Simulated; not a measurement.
## λ, α²F and ρ(T) of Cu3Au (Pm-3m)

The plan: relax Cu3Au (Pm-3m), check its phonons, and, if the lattice is stable, compute its Eliashberg function and ρ(T).

Main program and level: unnamed code; DFT PBE, scalar-relativistic, plane waves, PAW.

### Step 1. Set-up

The structure is cubic, space group Pm-3m (No. 221). The conventional cell has a = 3.740 Å, b = 3.740 Å, c = 3.740 Å, α = 90.00°, β = 90.00°, γ = 90.00°. Cu has 4 Au at 2.64 Å and 8 Cu at 2.64 Å nearest. Nearest to Au lie 12 Cu at 2.64 Å. Farther neighbours are not listed.

### Step 2. Relaxation

Lattice constant and positions set the bands and the force constants, so the cell is relaxed first.

File input.yaml:

```yaml
crystal:
  lattice:
    - [3.74, 0.0, 0.0]
    - [0.0, 3.74, 0.0]
    - [0.0, 0.0, 3.74]
  atoms:
    - { symbol: Cu, position: [0.0, 0.5, 0.5] }
    - { symbol: Cu, position: [0.5, 0.0, 0.5] }
    - { symbol: Cu, position: [0.5, 0.5, 0.0] }
    - { symbol: Au, position: [0.0, 0.0, 0.0] }
kpoints:
  mp_grid: { grid: [8, 8, 8] }
hamiltonian:
  xc: pbe
scf:
  occupations: { method: gaussian, width: 0.1 }
output:
  forces: true
  stress: true
  eigenvalues: true
relax:
  adjacent_minimum: "off"
  f_tol: 0.005
  max_steps: 80
  cell: { stress_tol: 0.05 }
```

Started as:

```sh
$ dft run input.yaml --threads 4 --pin off --max-ram 10240MiB --backend cpu --events-out ev --progress --plain --runs-dir out
```

Numbers of over 12 decimals in the logs are rounded to 6 here.

The program printed:

```text
Engine: dft, x86_64-unknown-linux-gnu
Pseudopotentials: kind: paw
Pseudopotential: Cu, paw, valence charge 19, recommended cutoff 420 eV (normal), Cu.paw
Pseudopotential: Au, paw, valence charge 19, recommended cutoff 420 eV (normal), Au.paw
Functional definition: PBE
  parameter kappa = 0.804
  parameter beta = 0.066725
  exchange = pbe_x(kappa = kappa, mu = beta*pi^2/3)
  correlation = pbe_c(beta = beta)
Crystal: 4 atoms, lattice volume = 52.314 Å³
Basis set: ecut = 420 eV, 1021 PW (Γ), exchange–correlation on 50×50×50 points (8 copies of the dense FFT grid, shifted against one another)
Bands: 46, of which v1, the nominal top of the filled ones, is band 38 counted from 1 (37 counted from 0)
Symmetry: 48 space group operations
Space group: Pm-3m (ITA 221), of the structure as read, at distance tolerance 3.7e-5 Å
k-points: 35 of 512
Non-local potential: Cu, projectors of the file, l = 0: 3, l = 1: 2, l = 2: 3, l = 3: 1
Non-local potential: Au, projectors of the file, l = 0: 3, l = 1: 2, l = 2: 2, l = 3: 1
PAW form: soft (Blöchl's): semilocal exchange-correlation on the pseudo side does not see the compensation charge
PAW one-centre angular grid: Cu, 590 points (default); XC on 64 Gauss nodes
PAW one-centre angular grid: Au, 590 points (default); XC on 64 Gauss nodes
Initial density: superposition of atomic densities (neutral atoms: chi_scale 0, normalization atom), corrected by the library's trained network
Initial wavefunctions: pseudopotential atomic-orbital guess
Functional: x = pbe(κ = 0.804, μ = 0.219515), c = pbe(β = 0.066725)
SCF iter   1: F=—  HF=-33024.978981 eV  |F-HF|=—  |Δ(HF+E_count)|=         —  Δρ=1.46e-3  dr2=7.89e-4  ethr=1.77e-3  ⟨swp⟩=5.5  Hψ=5208  notcnv=0  defer=34
preconditioner: auto → Kerker (q_TF=auto, 2.904 Å⁻¹)  [metal: Δε(μ)=0.050 eV  Ē_g=10.571 eV  σ=0.100 eV  W_gap=0.27  n_scr=18 (ndim 8)  ℏωp=34.1 eV  f_vac=0.000  D(μ)=1.75/eV (n_scr^D=18)]
SCF iter   2: F=—  HF=-33024.979451 eV  |F-HF|=—  |Δ(HF+E_count)|=   4.70e-4  Δρ=8.33e-4  dr2=3.33e-4  ethr=1.04e-6  ⟨swp⟩=2.5  Hψ=3211  notcnv=0  defer=36
SCF iter   3: F=—  HF=-33024.979535 eV  |F-HF|=—  |Δ(HF+E_count)|=   8.41e-5  Δρ=1.74e-4  dr2=3.01e-5  ethr=4.39e-7  ⟨swp⟩=2.0  Hψ=2004  notcnv=0  defer=36
SCF iter   4: F=—  HF=-33024.979493 eV  |F-HF|=—  |Δ(HF+E_count)|=   4.22e-5  Δρ=9.91e-5  dr2=5.22e-6  ethr=3.97e-8  ⟨swp⟩=2.2  Hψ=2425  notcnv=0  defer=36
SCF iter   5: F=—  HF=-33024.979492 eV  |F-HF|=—  |Δ(HF+E_count)|=   1.49e-6  Δρ=7.56e-5  dr2=2.51e-6  ethr=6.87e-9  ⟨swp⟩=2.0  Hψ=2643  notcnv=0  defer=36
SCF iter   6: F=—  HF=-33024.979491 eV  |F-HF|=—  |Δ(HF+E_count)|=   4.08e-7  Δρ=1.56e-5  dr2=1.72e-7  ethr=3.31e-9  ⟨swp⟩=2.0  Hψ=2028  notcnv=0  defer=36
SCF iter   7: F=-33024.979491 eV  HF=-33024.979491 eV  |F-HF|=1.73e-9  |Δ(HF+E_count)|=   4.71e-8  Δρ=2.96e-6  dr2=3.14e-9  ethr=1.32e-10  ⟨swp⟩=8.1  Hψ=6809  notcnv=0
SCF 1 converged in 7 iterations: F = -33024.979491 eV  dr2 = 3.14e-9
  greatest PAW one-centre occupation: 1.000 electrons in one spin orbital (limit 2), on the Au atom at site 3 (counted from 0), in its partial waves of l = 0
relax step   1: F+E_penalty+E_count = -33024.97949122 eV  Δ(F+E_penalty+E_count) = +0.000e0 eV  max|allowed force component| = 2.566e-28 eV/Å  Δτ_max = 0.0000 Å  P = +5.303 GPa  Ω = 52.314 Å³  (7 SCF iters, dr2 threshold 1.00e-7 eV, accepted)
Crystal: 4 atoms, lattice volume = 53.860 Å³
Initial density: handed on by an earlier stage of this run
Initial wavefunctions: those handed on with the density
iter 1 solved again at ethr=2.51e-5 eV; its pass at ethr=3.10e-3 eV (dr2=1.91e-2 eV) is discarded
SCF iter   1: F=—  HF=-33025.012494 eV  |F-HF|=—  |Δ(HF+E_count)|=         —  Δρ=6.19e-3  dr2=1.95e-2  ethr=2.51e-5  ⟨swp⟩=1.9  Hψ=7070  notcnv=0
preconditioner: auto → Kerker (q_TF=auto, 2.889 Å⁻¹)  [metal: Δε(μ)=0.090 eV  Ē_g=10.355 eV  σ=0.100 eV  W_gap=0.46  n_scr=26 (ndim 8)  ℏωp=33.6 eV  f_vac=0.000  D(μ)=1.44/eV (n_scr^D=6)]
SCF iter   2: F=—  HF=-33025.008686 eV  |F-HF|=—  |Δ(HF+E_count)|=   3.81e-3  Δρ=2.38e-3  dr2=5.05e-3  ethr=2.51e-5  ⟨swp⟩=2.3  Hψ=2337  notcnv=0
SCF iter   3: F=—  HF=-33025.007456 eV  |F-HF|=—  |Δ(HF+E_count)|=   1.23e-3  Δρ=1.30e-3  dr2=9.96e-4  ethr=6.64e-6  ⟨swp⟩=2.1  Hψ=1997  notcnv=0
SCF iter   4: F=—  HF=-33025.007231 eV  |F-HF|=—  |Δ(HF+E_count)|=   2.25e-4  Δρ=4.59e-4  dr2=1.52e-4  ethr=1.31e-6  ⟨swp⟩=2.1  Hψ=2203  notcnv=0
SCF iter   5: F=—  HF=-33025.007183 eV  |F-HF|=—  |Δ(HF+E_count)|=   4.78e-5  Δρ=1.22e-4  dr2=1.57e-5  ethr=2.00e-7  ⟨swp⟩=2.2  Hψ=2347  notcnv=0
SCF iter   6: F=—  HF=-33025.007181 eV  |F-HF|=—  |Δ(HF+E_count)|=   1.94e-6  Δρ=3.68e-5  dr2=1.28e-6  ethr=2.06e-8  ⟨swp⟩=2.0  Hψ=2127  notcnv=0
SCF iter   7: F=-33025.007181 eV  HF=-33025.007181 eV  |F-HF|=9.62e-8  |Δ(HF+E_count)|=   3.80e-7  Δρ=1.14e-5  dr2=1.09e-7  ethr=5.26e-10  ⟨swp⟩=5.3  Hψ=6690  notcnv=0
SCF 2 converged in 7 iterations: F = -33025.007181 eV  dr2 = 1.09e-7
relax step   2: F+E_penalty+E_count = -33025.00718094 eV  Δ(F+E_penalty+E_count) = -2.769e-2 eV  max|allowed force component| = 1.413e-29 eV/Å  Δτ_max = 0.0000 Å  P = +0.779 GPa  Ω = 53.860 Å³  energy of the carried Pulay correction = -1.017e-3 eV  (7 SCF iters, dr2 threshold 4.00e-7 eV, accepted)
Crystal: 4 atoms, lattice volume = 54.135 Å³
iter 1 solved again at ethr=6.41e-7 eV; its pass at ethr=3.10e-3 eV (dr2=4.88e-4 eV) is discarded
SCF iter   1: F=—  HF=-33025.007894 eV  |F-HF|=—  |Δ(HF+E_count)|=         —  Δρ=1.07e-3  dr2=5.93e-4  ethr=6.41e-7  ⟨swp⟩=2.0  Hψ=6563  notcnv=0
preconditioner: auto → Kerker (q_TF=auto, 2.887 Å⁻¹)  [metal: Δε(μ)=0.079 eV  Ē_g=10.285 eV  σ=0.100 eV  W_gap=0.41  n_scr=26 (ndim 8)  ℏωp=33.5 eV  f_vac=0.000  D(μ)=1.50/eV (n_scr^D=6)]
SCF iter   2: F=—  HF=-33025.007780 eV  |F-HF|=—  |Δ(HF+E_count)|=   1.14e-4  Δρ=4.11e-4  dr2=1.54e-4  ethr=6.41e-7  ⟨swp⟩=2.4  Hψ=2228  notcnv=0
SCF iter   3: F=—  HF=-33025.007721 eV  |F-HF|=—  |Δ(HF+E_count)|=   5.92e-5  Δρ=2.18e-4  dr2=3.04e-5  ethr=2.03e-7  ⟨swp⟩=1.9  Hψ=1856  notcnv=0
SCF iter   4: F=—  HF=-33025.007714 eV  |F-HF|=—  |Δ(HF+E_count)|=   6.89e-6  Δρ=8.12e-5  dr2=4.89e-6  ethr=4.00e-8  ⟨swp⟩=2.1  Hψ=2223  notcnv=0
SCF iter   5: F=—  HF=-33025.007713 eV  |F-HF|=—  |Δ(HF+E_count)|=   1.08e-6  Δρ=1.97e-5  dr2=4.39e-7  ethr=6.44e-9  ⟨swp⟩=2.1  Hψ=2355  notcnv=0
SCF iter   6: F=-33025.007713 eV  HF=-33025.007713 eV  |F-HF|=2.56e-8  |Δ(HF+E_count)|=   5.03e-8  Δρ=6.10e-6  dr2=3.35e-8  ethr=5.26e-10  ⟨swp⟩=4.7  Hψ=5579  notcnv=0
SCF 3 converged in 6 iterations: F = -33025.007713 eV  dr2 = 3.35e-8
relax step   3: F+E_penalty+E_count = -33025.00771320 eV  Δ(F+E_penalty+E_count) = -5.323e-4 eV  max|allowed force component| = 8.480e-30 eV/Å  Δτ_max = 0.0000 Å  P = +0.052 GPa  Ω = 54.135 Å³  energy of the carried Pulay correction = -1.195e-3 eV  (6 SCF iters, dr2 threshold 4.00e-7 eV, accepted)
[...]
relax step   4: F+E_penalty+E_count = -33025.00770374 eV  Δ(F+E_penalty+E_count) = +9.463e-6 eV  max|allowed force component| = 1.108e-29 eV/Å  Δτ_max = 0.0000 Å  P = +0.001 GPa  Ω = 54.155 Å³  energy of the carried Pulay correction = -1.208e-3 eV  (6 SCF iters, dr2 threshold 6.66e-9 eV, accepted)
Basis set: ecut = 420 eV, 1021 PW (Γ), exchange–correlation on 54×54×54 points (8 copies of the dense FFT grid, shifted against one another)
Initial wavefunctions: pseudopotential atomic-orbital guess (no wavefunctions were taken with the density)
iter 1 solved again at ethr=9.59e-9 eV; its pass at ethr=3.10e-3 eV (dr2=7.29e-6 eV) is discarded
SCF iter   1: F=—  HF=-33025.008508 eV  |F-HF|=—  |Δ(HF+E_count)|=         —  Δρ=4.36e-4  dr2=2.66e-6  ethr=9.59e-9  ⟨swp⟩=3.5  Hψ=9988  notcnv=0
preconditioner: auto → Kerker (q_TF=auto, 2.887 Å⁻¹)  [metal: Δε(μ)=0.076 eV  Ē_g=10.276 eV  σ=0.100 eV  W_gap=0.39  n_scr=26 (ndim 8)  ℏωp=33.5 eV  f_vac=0.000  D(μ)=1.52/eV (n_scr^D=6)]
SCF iter   2: F=—  HF=-33025.008709 eV  |F-HF|=—  |Δ(HF+E_count)|=   2.01e-4  Δρ=2.24e-4  dr2=1.28e-6  ethr=3.49e-9  ⟨swp⟩=2.6  Hψ=2633  notcnv=0
SCF iter   3: F=—  HF=-33025.008783 eV  |F-HF|=—  |Δ(HF+E_count)|=   7.37e-5  Δρ=4.43e-5  dr2=4.18e-8  ethr=1.68e-9  ⟨swp⟩=1.0  Hψ=1610  notcnv=0
SCF iter   4: F=—  HF=-33025.008786 eV  |F-HF|=—  |Δ(HF+E_count)|=   2.69e-6  Δρ=4.03e-6  dr2=4.48e-9  ethr=5.50e-11  ⟨swp⟩=2.0  Hψ=2943  notcnv=0
SCF iter   5: F=—  HF=-33025.008786 eV  |F-HF|=—  |Δ(HF+E_count)|=   1.51e-8  Δρ=1.21e-6  dr2=1.21e-10  ethr=5.90e-12  ⟨swp⟩=2.1  Hψ=2333  notcnv=0
SCF iter   6: F=-33025.008786 eV  HF=-33025.008786 eV  |F-HF|=2.91e-11  |Δ(HF+E_count)|=  6.04e-10  Δρ=1.97e-7  dr2=3.21e-12  ethr=1.00e-12  ⟨swp⟩=4.2  Hψ=5788  notcnv=0
SCF 5 converged in 6 iterations: F = -33025.008786 eV  dr2 = 3.21e-12
relax step   5: F+E_penalty+E_count = -33025.00878575 eV  Δ(F+E_penalty+E_count) = -1.082e-3 eV  max|allowed force component| = 1.302e-29 eV/Å  Δτ_max = 0.0000 Å  P = -0.029 GPa  Ω = 54.155 Å³  stress off target by 2.86e-2 GPa  SCF on the basis re-selected at this cell (its energy is not comparable with the rows above)  (6 SCF iters)
basis re-selected at this cell: Δ(F+E_penalty+E_count) = -1.082e-3 eV, ΔP = -0.029 GPa vs the last step (what re-selecting the basis moved, of the pressure what is left beyond the Pulay correction that the steps carried, after the strain that the cell walked since its last selection, with what the two solves' SCF thresholds leave and, on support functions, any second-order correction that the steps lacked; it is no measure of the basis error at this ecutwfc). The dense FFT grid was sized anew with the basis: this SCF ran on 27×27×27 points, the steps before it on 25×25×25, so part of this shift can come from that change (see relax.cell in the input reference). [rest of the remark cut]
SCF converged after 6 iterations
Free energy (F): -33025.008786 eV
Harris-Foulkes:  -33025.008786 eV  (|F-HF|=2.91e-11)
Internal energy: -33025.001204 eV  (E = F + TS)
E sigma→0 (E₀):  -33025.004995 eV
Entropy (-TS):   -0.007581 eV (-1.895 meV/atom)
Fermi energy:    17.474919 eV
--- Per-component energies (eV) ---
  E_band       = -1305.423889
  E_kinetic    = 1503.079034
  E_local      = -14256.137286  (includes V_loc(G=0)·N_el)
  E_nonlocal   = 1251.388870
  E_hartree    = 6273.997021
  E_xc         = -495.596499
  E_vxc        = -620.517105  (∫ρ·V_xc dr)
  E_paw        = -14702.722063  (= ΣΔE_a)
  E_vpaw       = -1731.233769  (= ΣTr[D̂ρ^β])
  E_aug_tail   = 0.002184  (compensation charges beyond the density's cutoff)
  E_ewald      = -12599.012464
  E_smearing   = -0.007581  (= −TS)
  E_closure    = 0.000000  (closes the sum)
  Σ components = -33025.008786   (vs F -33025.008786, Δ=0.00e0)
--- Forces (eV/Å), atoms counted from 1 ---
  atom   1  Cu    -0.00000000     0.00000000    -0.00000000
  atom   2  Cu     0.00000000     0.00000000     0.00000000
  atom   3  Cu     0.00000000    -0.00000000     0.00000000
  atom   4  Au    -0.00000000    -0.00000000     0.00000000
  max |Σ_I F_I| component: 1.95e-29 eV/Å
--- Stress (GPa, compression-positive) ---
       -0.028626       0.000000      -0.000000
        0.000000      -0.028626       0.000000
       -0.000000       0.000000      -0.028626
  P = ⅓ Tr σ = -0.0286 GPa (-0.286 kbar)
--- Band table (eV; the first three rows and the last of 35) ---
  k-point 0: bands = [... 34 lower, 16.0616, 16.0616, 16.0616, 18.6761, 18.6761, 18.6761, 23.2253, 24.6820, ... 4 higher]
  k-point 1: bands = [... 34 lower, 15.9097, 15.9445, 16.0615, 17.6753, 19.2108, 19.2108, 23.6115, 24.6245, ... 4 higher]
  k-point 2: bands = [... 34 lower, 15.7316, 15.9447, 16.0158, 16.0611, 20.3826, 20.3826, 23.9398, 24.4723, ... 4 higher]
  k-point 34: bands = [... 34 lower, 15.8602, 15.8602, 16.3944, 16.4226, 16.4226, 16.4226, 19.7818, 21.3748, ... 4 higher]
--- Relaxed structure (4 steps of the walk, 4 accepted, 1 SCFs on fresh bases) ---
  F+E_penalty+E_count = -33025.00878575 eV   max|allowed force component| = 1.302e-29 eV/Å   (the final SCF, on the basis selected at the relaxed cell)
  cell:  # Å, volume = 54.1547 Å³
    - [3.783370, 0, 0]
    - [0, 3.783370, 0.0]
    - [0, 0.0, 3.783370]
  atoms:
    - { symbol: Cu, position: [0, 0.5, 0.5] }
    - { symbol: Cu, position: [0.5, 0, 0.5] }
    - { symbol: Cu, position: [0.5, 0.5, 0] }
    - { symbol: Au, position: [0, 0, 0] }
```

It took 4.9 s on 4 threads of Intel Xeon 6975P-C (Granite Rapids), shared host; peak memory 0.55 GiB; 17 s of CPU time.

Step by step:

```
step  energy less that of the first step (eV)  largest force component (eV/Å)  pressure (GPa)  volume (Å³)
   1                                   0.0000                          0.0000            5.30        52.31
   2                                  -0.0277                          0.0000            0.78        53.86
   3                                  -0.0282                          0.0000            0.05        54.14
   4                                  -0.0282                          0.0000            0.00        54.15
  5*                                  -0.0293                          0.0000           -0.03        54.15
```

Relaxation steps marked * repeat the geometry before them on a plane-wave basis chosen anew for their cell, so energy and pressure can jump there.

The run keeps the 48 symmetry operations that it works with, so distortions that break them were not tested.

```
conventional cell, symmetrised  before  after  change
                         a (Å)   3.740  3.783  +1.2 %
                         b (Å)   3.740  3.783  +1.2 %
                         c (Å)   3.740  3.783  +1.2 %
              volume (Å³/atom)   13.08  13.54  +3.5 %
```

Final coordinates:

```cif
data_structure
_symmetry_space_group_name_H-M 'P 1'
_symmetry_Int_Tables_number 1
_cell_length_a 3.7834
_cell_length_b 3.7834
_cell_length_c 3.7834
_cell_angle_alpha 90.000
_cell_angle_beta 90.000
_cell_angle_gamma 90.000
_cell_volume 54.15
loop_
_atom_site_label
_atom_site_type_symbol
_atom_site_fract_x
_atom_site_fract_y
_atom_site_fract_z
_atom_site_occupancy
Cu1 Cu 0.00000 0.50000 0.50000 1
Cu2 Cu 0.50000 0.00000 0.50000 1
Cu3 Cu 0.50000 0.50000 0.00000 1
Au4 Au 0.00000 0.00000 0.00000 1
```

Numbers from this step:

```
pressure          : -0.02863 GPa
volume per atom   : 13.54 Å³
metallic on mesh  : yes
gap on the k-mesh : 0 eV
```

The largest force is now zero by symmetry and the largest stress component 0.029 GPa, small enough for phonons.

(Part 1 of 4 ends here.)

[Logs are printed without paths, hosts, clocks, repeated set-up lines and the standing remarks that a program may print on its own settings, such as how far it seeks lower states.]

[Hosts, paths, dates, database ids (printed as entryN), source tags and the programs' standing remarks are cut or masked in the printed files.]
